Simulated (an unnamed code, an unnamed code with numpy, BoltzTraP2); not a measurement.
# SrO: deformation potentials from strained cells

What does a small strain do to the gap and valleys of SrO? The cell was relaxed beforehand at this level; its volume lies 6.2 % under that of the starting entry.

Main program and level: unnamed code; DFT LDA, scalar-relativistic, plane waves, PAW.

This is a report of a sequence of runs, with most program output left out.

### Step 1. Set-up

It takes space group P6_3/mmc (No. 194, hexagonal). The conventional cell has a = 3.478 Å, b = 3.478 Å, c = 6.086 Å, α = 90.00°, β = 90.00°, γ = 120.00°. Nearest to Sr lie 6 O at 2.52 Å. Nearest to O lie 6 Sr at 2.52 Å. Farther neighbours and most contacts between anions are not listed.

As a file:

```cif
data_structure
_symmetry_space_group_name_H-M 'P6_3/mmc'
_symmetry_Int_Tables_number 194
_cell_length_a 3.4779
_cell_length_b 3.4779
_cell_length_c 6.0863
_cell_angle_alpha 90.000
_cell_angle_beta 90.000
_cell_angle_gamma 120.000
_cell_volume 63.75
loop_
_atom_site_label
_atom_site_type_symbol
_atom_site_symmetry_multiplicity
_atom_site_Wyckoff_symbol
_atom_site_fract_x
_atom_site_fract_y
_atom_site_fract_z
_atom_site_occupancy
Sr1 Sr 2 c 0.33333 0.66667 0.25000 1
O1 O 2 a 0.00000 0.00000 0.00000 1
```

### Step 2. Tight relaxation

The runs that follow take small differences, which need a base closer to rest than an ordinary relaxation gives.

The input, input.yaml:

```yaml
crystal:
  lattice:
    - [3.4778505174, 0.0, 0.0]
    - [-1.7389252587, 3.0119068987, 0.0]
    - [0.0, 0.0, 6.0863165411]
  atoms:
    - { symbol: Sr, position: [0.3333333333, 0.6666666667, 0.25] }
    - { symbol: Sr, position: [0.6666666667, 0.3333333333, 0.75] }
    - { symbol: O, position: [0.0, 0.0, 0.0] }
    - { symbol: O, position: [0.0, 0.0, 0.5] }
kpoints:
  mp_grid: { grid: [9, 9, 4] }
hamiltonian:
  xc: lda
scf:
  occupations: { method: fixed }
output:
  forces: true
  stress: true
  eigenvalues: true
relax:
  adjacent_minimum: "off"
  f_tol: 0.001
  max_steps: 60
  cell: { stress_tol: 0.01 }
```

Launch:

```bash
$ dft run input.yaml --threads 2 --pin off --max-ram 5120MiB --backend cpu --events-out ev --progress --plain --runs-dir out
```

Wall time 5.1 s (2 threads of Arm Neoverse V2, shared host); peak memory 0.33 GiB.

Little changed from the start: no atom moved by 0.005 Å and no cell edge by 0.1 %.

This step gave:

```
free energy                         : -8005.3541 eV
pressure                            : -4.79e-5 GPa
energy per atom                     : -2001.3385 eV
volume per atom                     : 15.94 Å³
VBM k                               : 0, 0, 0
CBM k                               : 0, 0.4444, 0
gap on the ground-state mesh        : 2.970 eV
direct gap on the ground-state mesh : 3.222 eV
```

### Step 3. Effective masses

Central differences along 13 directions give the curvature at each extremum. Two step lengths are used, which the caption names.

The input, input.yaml:

```yaml
crystal:
  lattice:
    - [3.4776753869, 0.0, 0.0]
    - [-1.7388376934, 3.0117552312, 0.0]
    - [0.0, 0.0, 6.0860107536]
  atoms:
    - { symbol: Sr, position: [0.3333333333, 0.6666666667, 0.25] }
    - { symbol: Sr, position: [0.6666666667, 0.3333333333, 0.75] }
    - { symbol: O, position: [0.0, 0.0, 0.0] }
    - { symbol: O, position: [0.0, 0.0, 0.5] }
kpoints:
  mp_grid: { grid: [9, 9, 4] }
hamiltonian:
  xc: lda
scf:
  occupations: { method: gaussian, width: 0.01 }
  n_extra_bands: 10
output:
  eigenvalues: true
  eigenstates:
    kpoints:
      - [0.0, -0.5, 0.0]
      - [0.004427914, -0.502213957, 0.0]
      - [0.0, -0.496165314, 0.0]
      - [0.0, -0.5, 0.00774895]
      - [0.003131008, -0.498853972, 0.0]
      - [0.003131008, -0.504277036, 0.0]
      - [0.003131008, -0.501565504, 0.005479335]
      - [0.003131008, -0.501565504, -0.005479335]
      [... 204 more points cut here ...]
checkpoint:
  read: start.run
  write: ck
  compress: false
  write_wavefunctions: false
  write_every: 100000
```

Elapsed: 8.3 s, on 2 threads; peak memory 0.38 GiB; 16 s of CPU time.

This step gave:

```
gap                             : 2.938 eV
least direct gap at the extrema : 3.190 eV
```

Principal masses from central differences at 0.008 and 0.03 1/Å; none where several bands meet, where no mass tensor could be fitted or where the gap at the point is too small for a parabola. Band extrema:

| band | point | k1 | k2 | k3 | valleys in the zone | degeneracy | E - E_VBM (eV) | direct gap there (eV) | m1 (m_e) | m2 (m_e) | m3 (m_e) | DOS mass of one valley (m_e) | conductivity mass (m_e) | non-parabolicity (1/eV) |
| --- | --- | --- | --- | --- | --- | --- | --- | --- | --- | --- | --- | --- | --- | --- |
| conduction | M | 0 | -0.5 | 0 | 3 | 1 | 2.938 | 3.19 | 0.51 | 0.537 | 1.54 | 0.75 | 0.671 | - |
| conduction | Γ | 0 | 0 | 0 | 1 | 1 | 3.239 | 3.239 | 0.319 | 0.319 | 0.366 | 0.334 | 0.333 | - |
| valence | Γ | 0 | 0 | 0 | 1 | 1 | 0 | 3.239 | 0.328 | 1.99 | 1.99 | 1.09 | 0.74 | - |
| valence | M | 0 | -0.5 | 0 | 3 | 1 | -0.2522 | 3.19 | - | - | - | - | - | - |

The refined gap is 2.938 eV, 32 meV under the value on the ground-state mesh, which misses an extremum.

### Step 4. Strained cell: uniform, +0.5 %

Uniform scaling of the cell gives the volume potentials and the stiffness against it.

The cell differs from the one that the last finished run ended in (a 3.478 → 3.495 Å, b 3.478 → 3.495 Å, c 6.086 → 6.116 Å).

The input, input.yaml:

```yaml
crystal:
  lattice:
    - [3.4950637638, 0.0, 0.0]
    - [-1.7475318819, 3.0268140073, 0.0]
    - [0.0, 0.0, 6.1164408074]
  atoms:
    - { symbol: Sr, position: [0.3333333333, 0.6666666667, 0.25] }
    - { symbol: Sr, position: [0.6666666667, 0.3333333333, 0.75] }
    - { symbol: O, position: [0.0, 0.0, 0.0] }
    - { symbol: O, position: [0.0, 0.0, 0.5] }
kpoints:
  mp_grid: { grid: [6, 6, 4] }
hamiltonian:
  xc: lda
scf:
  occupations: { method: gaussian, width: 0.01 }
  n_extra_bands: 7
output:
  forces: true
  stress: true
  eigenvalues: true
  eigenstates:
    kpoints:
      - [0.5, 0.5, 0.0]
      - [0.0, 0.5, 0.0]
      - [0.5, 0.0, 0.0]
      - [0.0, 0.0, 0.0]
      - [0.0, 0.0, 0.0]
  write_potential: true
  volumetric_format: npy
```

Run time: 1.4 s. Hardware: 2 threads; peak memory 0.29 GiB; 2.5 s of CPU time.

A gap read on the k-mesh alone can miss the band edges.

From the run's Fermi level; bands 1 to 16 are filled. Levels at the listed points:

| k1 | k2 | k3 | band 14 (eV) | band 15 (eV) | band 16 (eV) | band 17 (eV) | band 18 (eV) | band 19 (eV) |
| --- | --- | --- | --- | --- | --- | --- | --- | --- |
| 0.5 | 0.5 | 0 | -2.822 | -2.001 | -1.72 | 1.47 | 4.298 | 4.591 |
| 0 | 0.5 | 0 | -2.822 | -2.001 | -1.72 | 1.47 | 4.298 | 4.591 |
| 0.5 | 0 | 0 | -2.822 | -2.001 | -1.72 | 1.47 | 4.298 | 4.591 |
| 0 | 0 | 0 | -2.333 | -2.333 | -1.47 | 1.682 | 3.515 | 3.617 |
| 0 | 0 | 0 | -2.333 | -2.333 | -1.47 | 1.682 | 3.515 | 3.617 |

The pressure is -1.46 GPa.

### Step 5. Strained cell: uniform, -0.5 %

The same strain reversed: the difference of the two runs gives the linear term.

The cell differs from the one that the last finished run ended in (a 3.495 → 3.460 Å, b 3.495 → 3.460 Å, c 6.116 → 6.056 Å).

input.yaml: that of step 4 with these lines changed.

```diff
@@ -2,5 +2,5 @@
   lattice:
-    - [3.4950637638, 0.0, 0.0]
-    - [-1.7475318819, 3.0268140073, 0.0]
-    - [0.0, 0.0, 6.1164408074]
+    - [3.46028701, 0.0, 0.0]
+    - [-1.730143505, 2.996696455, 0.0]
+    - [0.0, 0.0, 6.0555806999]
   atoms:
```

The job ended after 1.3 s (2 threads; peak memory 0.29 GiB).

From the run's Fermi level; bands 1 to 16 are filled. Levels at the listed points:

| k1 | k2 | k3 | band 14 (eV) | band 15 (eV) | band 16 (eV) | band 17 (eV) | band 18 (eV) | band 19 (eV) |
| --- | --- | --- | --- | --- | --- | --- | --- | --- |
| 0.5 | 0.5 | 0 | -2.821 | -2.001 | -1.721 | 1.468 | 4.421 | 4.688 |
| 0 | 0.5 | 0 | -2.821 | -2.001 | -1.721 | 1.468 | 4.421 | 4.688 |
| 0.5 | 0 | 0 | -2.821 | -2.001 | -1.721 | 1.468 | 4.421 | 4.688 |
| 0 | 0 | 0 | -2.383 | -2.383 | -1.468 | 1.861 | 3.583 | 3.637 |
| 0 | 0 | 0 | -2.383 | -2.383 | -1.468 | 1.861 | 3.583 | 3.637 |

The pressure is 1.57 GPa.

The run ends at a pressure of 1.57 GPa.

### Step 6. Strained cell: along x, +0.5 %

A stretch along x gives the potentials and stresses for that axis.

The cell differs from the one that the last finished run ended in (a 3.460 → 3.495 Å, b 3.460 → 3.482 Å, c 6.056 → 6.086 Å).

input.yaml: that of step 5 with these lines changed.

```diff
@@ -2,5 +2,5 @@
   lattice:
-    - [3.46028701, 0.0, 0.0]
-    - [-1.730143505, 2.996696455, 0.0]
-    - [0.0, 0.0, 6.0555806999]
+    - [3.4950637638, 0.0, 0.0]
+    - [-1.7475318819, 3.0117552312, 0.0]
+    - [0.0, 0.0, 6.0860107536]
   atoms:
@@ -30 +30,5 @@
   volumetric_format: npy
+relax:
+  adjacent_minimum: "off"
+  f_tol: 0.002
+  max_steps: 30
```

Run time: 3.7 s. Hardware: 2 threads; peak memory 0.33 GiB; 7 s of CPU time.

No atom moved by 0.005 Å in the relaxation.

From the run's Fermi level; bands 1 to 16 are filled. Levels at the listed points:

| k1 | k2 | k3 | band 14 (eV) | band 15 (eV) | band 16 (eV) | band 17 (eV) | band 18 (eV) | band 19 (eV) |
| --- | --- | --- | --- | --- | --- | --- | --- | --- |
| 0.5 | 0.5 | 0 | -2.829 | -2.006 | -1.715 | 1.463 | 4.334 | 4.628 |
| 0 | 0.5 | 0 | -2.824 | -2.016 | -1.715 | 1.469 | 4.343 | 4.606 |
| 0.5 | 0 | 0 | -2.829 | -2.006 | -1.715 | 1.463 | 4.334 | 4.628 |
| 0 | 0 | 0 | -2.365 | -2.353 | -1.463 | 1.734 | 3.533 | 3.635 |
| 0 | 0 | 0 | -2.365 | -2.353 | -1.463 | 1.734 | 3.533 | 3.635 |

### Step 7. Strained cell: along x, -0.5 %

The cell differs from the one that the last finished run ended in (a 3.495 → 3.460 Å, b 3.482 → 3.473 Å, γ 120.1 → 119.9°).

input.yaml: that of step 6 with these lines changed.

```diff
@@ -2,4 +2,4 @@
   lattice:
-    - [3.4950637638, 0.0, 0.0]
-    - [-1.7475318819, 3.0117552312, 0.0]
+    - [3.46028701, 0.0, 0.0]
+    - [-1.730143505, 3.0117552312, 0.0]
     - [0.0, 0.0, 6.0860107536]
```

Wall time 3.7 s (2 threads); peak memory 0.33 GiB.

Hardly anything moved in the relaxation; the energy changed by under 0.2 meV an atom.

From the run's Fermi level; bands 1 to 16 are filled. Levels at the listed points:

| k1 | k2 | k3 | band 14 (eV) | band 15 (eV) | band 16 (eV) | band 17 (eV) | band 18 (eV) | band 19 (eV) |
| --- | --- | --- | --- | --- | --- | --- | --- | --- |
| 0.5 | 0.5 | 0 | -2.813 | -1.995 | -1.724 | 1.477 | 4.386 | 4.653 |
| 0 | 0.5 | 0 | -2.818 | -1.985 | -1.724 | 1.471 | 4.375 | 4.675 |
| 0.5 | 0 | 0 | -2.813 | -1.995 | -1.724 | 1.477 | 4.386 | 4.653 |
| 0 | 0 | 0 | -2.362 | -2.348 | -1.471 | 1.808 | 3.567 | 3.621 |
| 0 | 0 | 0 | -2.362 | -2.348 | -1.471 | 1.808 | 3.567 | 3.621 |

### Step 8. Strained cell: along z, +0.5 %

A stretch along z gives the potentials and stresses for that axis.

The cell differs from the one that the last finished run ended in (a 3.460 → 3.478 Å, c 6.086 → 6.116 Å; other edges change by under 0.2 %).

input.yaml: that of step 7 with these lines changed.

```diff
@@ -2,5 +2,5 @@
   lattice:
-    - [3.46028701, 0.0, 0.0]
-    - [-1.730143505, 3.0117552312, 0.0]
-    - [0.0, 0.0, 6.0860107536]
+    - [3.4776753869, 0.0, 0.0]
+    - [-1.7388376934, 3.0117552312, 0.0]
+    - [0.0, 0.0, 6.1164408074]
   atoms:
@@ -30,5 +30 @@
   volumetric_format: npy
-relax:
-  adjacent_minimum: "off"
-  f_tol: 0.002
-  max_steps: 30
```

It took 1.3 s on 2 threads; peak memory 0.29 GiB; 2.5 s of CPU time.

From the run's Fermi level; bands 1 to 16 are filled. Levels at the listed points:

| k1 | k2 | k3 | band 14 (eV) | band 15 (eV) | band 16 (eV) | band 17 (eV) | band 18 (eV) | band 19 (eV) |
| --- | --- | --- | --- | --- | --- | --- | --- | --- |
| 0.5 | 0.5 | 0 | -2.811 | -1.985 | -1.73 | 1.478 | 4.341 | 4.629 |
| 0 | 0.5 | 0 | -2.811 | -1.985 | -1.73 | 1.478 | 4.341 | 4.629 |
| 0.5 | 0 | 0 | -2.811 | -1.985 | -1.73 | 1.478 | 4.341 | 4.629 |
| 0 | 0 | 0 | -2.329 | -2.329 | -1.478 | 1.753 | 3.546 | 3.603 |
| 0 | 0 | 0 | -2.329 | -2.329 | -1.478 | 1.753 | 3.546 | 3.603 |

At this level the gap is 2.96 eV on the k-mesh of the self-consistent run, which can miss the band edges.

### Step 9. Strained cell: along z, -0.5 %

The cell differs from the one that the last finished run ended in (c 6.116 → 6.056 Å).

input.yaml: that of step 8 with these lines changed.

```diff
@@ -4,3 +4,3 @@
     - [-1.7388376934, 3.0117552312, 0.0]
-    - [0.0, 0.0, 6.1164408074]
+    - [0.0, 0.0, 6.0555806999]
   atoms:
```

Elapsed: 1.4 s, on 2 threads; peak memory 0.29 GiB; 2.5 s of CPU time.

From the run's Fermi level; bands 1 to 16 are filled. Levels at the listed points:

| k1 | k2 | k3 | band 14 (eV) | band 15 (eV) | band 16 (eV) | band 17 (eV) | band 18 (eV) | band 19 (eV) |
| --- | --- | --- | --- | --- | --- | --- | --- | --- |
| 0.5 | 0.5 | 0 | -2.833 | -2.018 | -1.711 | 1.459 | 4.375 | 4.649 |
| 0 | 0.5 | 0 | -2.833 | -2.018 | -1.711 | 1.459 | 4.375 | 4.649 |
| 0.5 | 0 | 0 | -2.833 | -2.018 | -1.711 | 1.459 | 4.375 | 4.649 |
| 0 | 0 | 0 | -2.387 | -2.387 | -1.459 | 1.786 | 3.55 | 3.652 |
| 0 | 0 | 0 | -2.387 | -2.387 | -1.459 | 1.786 | 3.55 | 3.652 |

The run ends at a pressure of 0.57 GPa.

### Step 10. Deformation potentials

Levels of different cells share no zero. Differences between bands need none; single edges are taken against the potential at the nuclei.

This step: DFT LDA, scalar-relativistic, plane waves, PAW (unnamed code with numpy post-processing).

This step gave:

| Quantity | Value |
| --- | --- |
| modulus for uniform scaling (Voigt) | 100.8 GPa |
| conduction volume potential | 2.236 eV, from the electrostatic potential at the nuclei |
| valence volume potential | 2.151 eV, from the electrostatic potential at the nuclei |
| longitudinal constants | 165.8, 165.8, 252.4 GPa, along x, y and z of the run's Cartesian frame, ions relaxed |
| effective acoustic potentials | 2.38, 2.82 eV, electrons and holes, as the scattering model takes them: the volume part, with a shear part where a uniaxial potential or b and d were obtained; below cubic symmetry the r.m.s. over the strain directions that were run, each counted once |
| bulk modulus | 99.7 GPa |
| volume deformation potential of the gap | 0.085 eV, dE_gap/dlnV |
| pressure coefficient of the gap | 2.5 meV/GPa |

Central differences at +-0.005; hydro per unit volume strain; mean over a degenerate set; potential at the nuclei: smooth potential under a Gaussian of 0.2 Å, mean over atoms; neither reference gives absolute potentials. Deformation, by row:

| strain | band | point | kx (Å⁻¹) | ky (Å⁻¹) | kz (Å⁻¹) | dE/d(strain), from the electrostatic potential at the nuclei (eV) | the same from the deepest semicore band (eV) | lowest branch less the mean (eV) | highest branch less the mean (eV) |
| --- | --- | --- | --- | --- | --- | --- | --- | --- | --- |
| hydro | conduction | M | -0.903 | 0.522 | 0 | 2.236 | - | - | - |
| hydro | conduction | Γ | 0 | 0 | 0 | -3.764 | - | - | - |
| hydro | valence | Γ | 0 | 0 | 0 | 2.151 | - | - | - |
| xx | conduction | M | -0.903 | 0.522 | 0 | 1.663 | - | - | - |
| xx | conduction | M | 0 | -1.043 | 0 | 2.771 | - | - | - |
| xx | conduction | Γ | 0 | 0 | 0 | -4.375 | - | - | - |
| xx | valence | Γ | 0 | 0 | 0 | 3.811 | - | - | - |
| zz | conduction | M | -0.903 | 0.522 | 0 | 2.639 | - | - | - |
| zz | conduction | Γ | 0 | 0 | 0 | -2.543 | - | - | - |
| zz | valence | Γ | 0 | 0 | 0 | -1.17 | - | - | - |

One per cent more volume, by uniform scaling, moves the gap of 2.94 eV by +1 meV.

### Step 11. Outcome

```yaml
modulus_for_uniform_scaling_voigt: 100.8 GPa
conduction_volume_potential: 2.236 eV, from the electrostatic potential at the nuclei
valence_volume_potential: 2.151 eV, from the electrostatic potential at the nuclei
longitudinal_constants: 165.8, 165.8, 252.4 GPa, along x, y and z of the run's Cartesian frame, ions relaxed
effective_acoustic_potentials: 2.38, 2.82 eV, electrons and holes, as the scattering model takes them: the volume part, with a shear part where a uniaxial potential or b and d were obtained; below cubic symmetry the r.m.s. over the strain directions that were run, each counted once
bulk_modulus: 99.7 GPa
volume_deformation_potential_of_the_gap: 0.085 eV, dE_gap/dlnV
pressure_coefficient_of_the_gap: 2.5 meV/GPa
```

The gap changes by 0.09 eV per unit of uniform volume strain, and by 2 meV per GPa of hydrostatic pressure. The gap hardly moves with uniform scaling of the cell. Pressure strains the axes unevenly, so the pressure coefficient follows from the strain along each axis and is not the volume potential over the bulk modulus. Differences between bands need no reference. Shifts of a single edge depend on the reference, and the one used here is not absolute. Spin–orbit coupling is left out, which can shift and split bands of the heavier elements. Heavy hole masses rest on level differences of a few meV, which the changing plane-wave count disturbs at this cutoff; they can be off by a quarter. Below cubic symmetry pressure strains the axes unequally, so the pressure coefficient is built from the potentials along the axes and differs from −a/B.

[Launcher and loader lines and one remark on files are left out of these logs.]

[Logs are printed without paths, hosts, clocks, repeated set-up lines and the standing remarks that a program may print on its own settings, such as how far it seeks lower states.]

[Hosts, paths, dates, database ids (printed as entryN), source tags and the programs' standing remarks are cut or masked in the printed files.]
